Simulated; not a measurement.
# Magnetic state of CuH4Cl2O2 (Eriochalcite) from several starts, part 4 of 4

Wanted: the moments of CuH4Cl2O2 (Eriochalcite) and the energy of each order that was tried.

Plane-wave spin-polarised DFT; first run at PBEsol with U = 6 eV on Cu d; each input names its own settings.

So far, largest site moment (μB): step 2 (run 1 (ferro ++)) 0.636; step 6 (start 5: antiferro q=(0,1/2,0) +−−+) 0.635; step 7 (start 6: antiferro q=(0,1/2,0) +−+−) 0.635; step 8 (order 7, typed as antiferro q=(0,0,1/2) +−+−) 0.635; step 9 (start 8: ferro ++) 0.636.

### 10. Run 9 (antiferro +−)

Level of this step: PBEsol with U = 6 eV on Cu d; plane-wave spin-polarised DFT, collinear, default PAW files, self-consistent single point.

The same order again, its shells started from the orbital state of the lowest run.

File input.yaml:

```yaml
crystal:
  lattice:
    - [8.056, 0.0, 0.0]
    - [0.0, 3.728, 0.0]
    - [0.0, 0.0, 7.395]
  atoms:
    - { symbol: Cu, position: [0.0, 0.0, 0.0], spin: 1.0 }
    - { symbol: Cu, position: [0.5, 0.0, 0.5], spin: -1.0 }
    - { symbol: H, position: [0.3065, 0.1295, 0.0822] }
    - { symbol: H, position: [0.1935, 0.1295, 0.4178] }
    - { symbol: H, position: [0.1935, 0.8705, 0.5822] }
    - { symbol: H, position: [0.3065, 0.8705, 0.9178] }
    - { symbol: H, position: [0.6935, 0.8705, 0.9178] }
    - { symbol: H, position: [0.8065, 0.8705, 0.5822] }
    - { symbol: H, position: [0.8065, 0.1295, 0.4178] }
    - { symbol: H, position: [0.6935, 0.1295, 0.0822] }
    - { symbol: Cl, position: [0.0, 0.3804, 0.2402] }
    - { symbol: Cl, position: [0.5, 0.3804, 0.2598] }
    - { symbol: Cl, position: [0.5, 0.6196, 0.7402] }
    - { symbol: Cl, position: [0.0, 0.6196, 0.7598] }
    - { symbol: O, position: [0.239, 0.0, 0.0] }
    - { symbol: O, position: [0.261, 0.0, 0.5] }
    - { symbol: O, position: [0.761, 0.0, 0.0] }
    - { symbol: O, position: [0.739, 0.0, 0.5] }
magnetization:
  spin_polarized: true
kpoints:
  mp_grid: { grid: [4, 8, 4] }
hamiltonian:
  xc: pbesol
  hubbard:
    occupation_matrices:
      a0_more:
        matrix:
          - [0.9964, 0.0, 0.0, 0.0028, 0.0]
          - [0.0, 0.9972, 0.0, 0.0, 0.0003]
          - [0.0, 0.0, 0.9941, 0.0016, 0.0]
          - [0.0028, 0.0, 0.0016, 0.9923, 0.0]
          - [0.0, 0.0003, 0.0, 0.0, 0.9973]
      a0_less:
        matrix:
          - [0.8251, 0.0, 0.1309, 0.2342, 0.0]
          - [0.0, 0.9974, 0.0, 0.0, 0.0005]
          - [0.1309, 0.0, 0.8934, -0.1749, 0.0]
          - [0.2342, 0.0, -0.1749, 0.6795, 0.0]
          - [0.0, 0.0005, 0.0, 0.0, 0.9975]
      a1_more:
        matrix:
          - [0.9964, 0.0, 0.0, 0.0028, 0.0]
          - [0.0, 0.9972, 0.0, 0.0, -0.0003]
          - [0.0, 0.0, 0.9941, -0.0016, 0.0]
          - [0.0028, 0.0, -0.0016, 0.9923, 0.0]
          - [0.0, -0.0003, 0.0, 0.0, 0.9973]
      a1_less:
        matrix:
          - [0.8251, 0.0, -0.1309, 0.2342, 0.0]
          - [0.0, 0.9974, 0.0, 0.0, -0.0005]
          - [-0.1309, 0.0, 0.8934, 0.1749, 0.0]
          - [0.2342, 0.0, 0.1749, 0.6795, 0.0]
          - [0.0, -0.0005, 0.0, 0.0, 0.9975]
    sites:
      - { site: 0, l: d, u_eff: 6.0, starting_ns: [{ spin: up, occupation_matrix: a0_more }, { spin: down, occupation_matrix: a0_less }] }
      - { site: 1, l: d, u_eff: 6.0, starting_ns: [{ spin: up, occupation_matrix: a1_less }, { spin: down, occupation_matrix: a1_more }] }
    projectors: ortho-atomic
scf:
  occupations: { method: fermi_dirac, width: 0.05 }
  lower_state_search: "off"
checkpoint:
  write: ground.run
  compress: false
  write_wavefunctions: false
  write_every: 100000
```

The run is started by

```
$ dft run input.yaml --threads 32 --pin off --max-ram 92160MiB --backend cuda --events-out ev --progress --plain --runs-dir out --max-vram 78GiB
```

Numbers of over 12 decimals in the logs are rounded to 6 here.

The log of the run:

```text
[...]
GPU FFT provider: cuFFT
GPU libraries: cuBLAS 13.8.1, cuFFT 12.4.0, cuSOLVER 12.3.2
[...]
Crystal: 18 atoms, lattice volume = 222.092 Å³
Basis set: ecut = 420 eV, 4331 PW (Γ)
Bands: 68, of which v1, the nominal top of the filled ones, is band 49 counted from 1 (48 counted from 0)
Symmetry: 4 space group operations
[...]
k-points: 54 of 128
[...]
Free energy (F): -19792.388676 eV
[...]
Internal energy: -19792.388676 eV  (E = F + TS)
E sigma→0 (E₀):  -19792.388676 eV
Entropy (-TS):   -0.000000 eV (-0.000 meV/atom)
Fermi energy:    2.429782 eV
[...]
--- Specified on-site occupations, and those of the state reported ---
  electrons in the specified blocks: 18.7404 specified, 18.7385 found
[...]
Occupation matrices written to <dir>
[key lines of the parts left out:]
SCF converged after 16 iterations
Magnetization: 0.0000 μB (49.0000 up, 49.0000 down)
```

It took 2.2 s on 1 × NVIDIA GB200 with 32 threads of Arm Neoverse V2, shared host; peak memory 1.2 GiB.

The run ends antiferromagnetic, with moments up to 0.636 μB, 0.0728 meV an atom above the first run in free energy.

It ends on the same state as the earlier run of this order.

### 11. Energies of the orders

Lowest of the starts tried; no proof of the ground state. Ranking, by row:

| typed order | final state | order kept | energy over the lowest (meV an atom) | energy (meV a magnetic atom) | largest moment (μB) | net moment (μB a cell) | atoms |
| --- | --- | --- | --- | --- | --- | --- | --- |
| antiferro q=(0,1/2,0) +--+ | antiferromagnetic | yes | 0 | 0 | 0.635 | 0 | 36 |
| antiferro q=(0,1/2,0) +-+- | antiferromagnetic | yes | 0.011 | 0.096 | 0.635 | 0 | 36 |
| antiferro q=(0,0,1/2) +-+- | antiferromagnetic | yes | 0.037 | 0.336 | 0.635 | 0 | 36 |
| ferro ++ | ferromagnetic | yes | 0.146 | 1.314 | 0.636 | 2 | 18 |
| antiferro +- | antiferromagnetic | yes | 0.219 | 1.969 | 0.636 | 0 | 18 |

### 12. Against a Heisenberg model

Couplings from a run on the lowest state (constrained moments), the nearest shells, then any above a tenth of the largest J:

| pair | distance (Å) | mean J (meV) | range within the shell (meV) |
| --- | --- | --- | --- |
| Cu–Cu | 3.73 | -0.0773 | 0 |
| Cu–Cu | 5.47 | 0.0309 | 0 |
| Cu–Cu | 6.62 | 0.0244 | 0 |
| Cu–Cu | 7.39 | 0.00343 | 0 |
| Cu–Cu | 7.46 | 0.0119 | 0 |
| Cu–Cu | 8.06 | 0.00234 | 0 |
| Cu–Cu | 8.28 | -0.161 | 0.32 |
| Cu–Cu | 8.88 | -5.0e-4 | 0 |

With E = −Σ J e·e over ordered pairs, summed pair by pair out to 11.18 Å, the orders cost (meV a magnetic atom):

| typed order | self-consistent | from the couplings |
| --- | --- | --- |
| antiferro q=(0,1/2,0) +--+ | 0.0 | 0.0 |
| antiferro q=(0,1/2,0) +-+- | 0.1 | 0.1 |
| antiferro q=(0,0,1/2) +-+- | 0.3 | 0.4 |
| ferro ++ | 1.3 | 1.3 |
| antiferro +- | 2.0 | 2.0 |

### 13. Results

```json
{"lowest state found": "antiferromagnetic (typed antiferro q=(0,1/2,0) +−−+)", "largest site moment in that state": "0.635 μB", "net moment a cell in that state": "0 μB", "next state": "antiferromagnetic, 0.0960 meV a magnetic atom higher"}
```

Of the runs that finished, the antiferromagnetic state from the start «antiferro q=(0,1/2,0) +−−+» lies lowest, with moments up to 0.635 μB, 0.096 meV a magnetic atom below the next, another antiferromagnetic state. The two lowest states lie so close that the mesh, the functional or spin–orbit coupling could swap them. The moments on Cu change by no more than 1 % between the orders, so they keep their size. The couplings rank the orders as the self-consistent runs do; the largest miss is 0.0628 meV, on an order at 0.336 meV.

To bear in mind: Only 5 distinct collinear end states were compared; further patterns, canted and longer-period orders are not in the ranking. The cell is a database entry; whether it is the phase that this substance takes at low temperature was not checked, so the results belong to this structure alone. The program's own search for lower states was off in the run that this rests on.

[Logs and program files are shortened in this print: banners, set-up blocks, solver, clock and traceback lines can be left out without a mark of their own.]

[Logs are printed without paths, hosts, clocks, repeated set-up lines and the standing remarks that a program may print on its own settings, such as how far it seeks lower states.]

[Hosts, paths, dates, database ids (printed as entryN), source tags and the programs' standing remarks are cut or masked in the printed files.]

[Where a cell is said to come from a database of computed structures, the database is the Materials Project.]
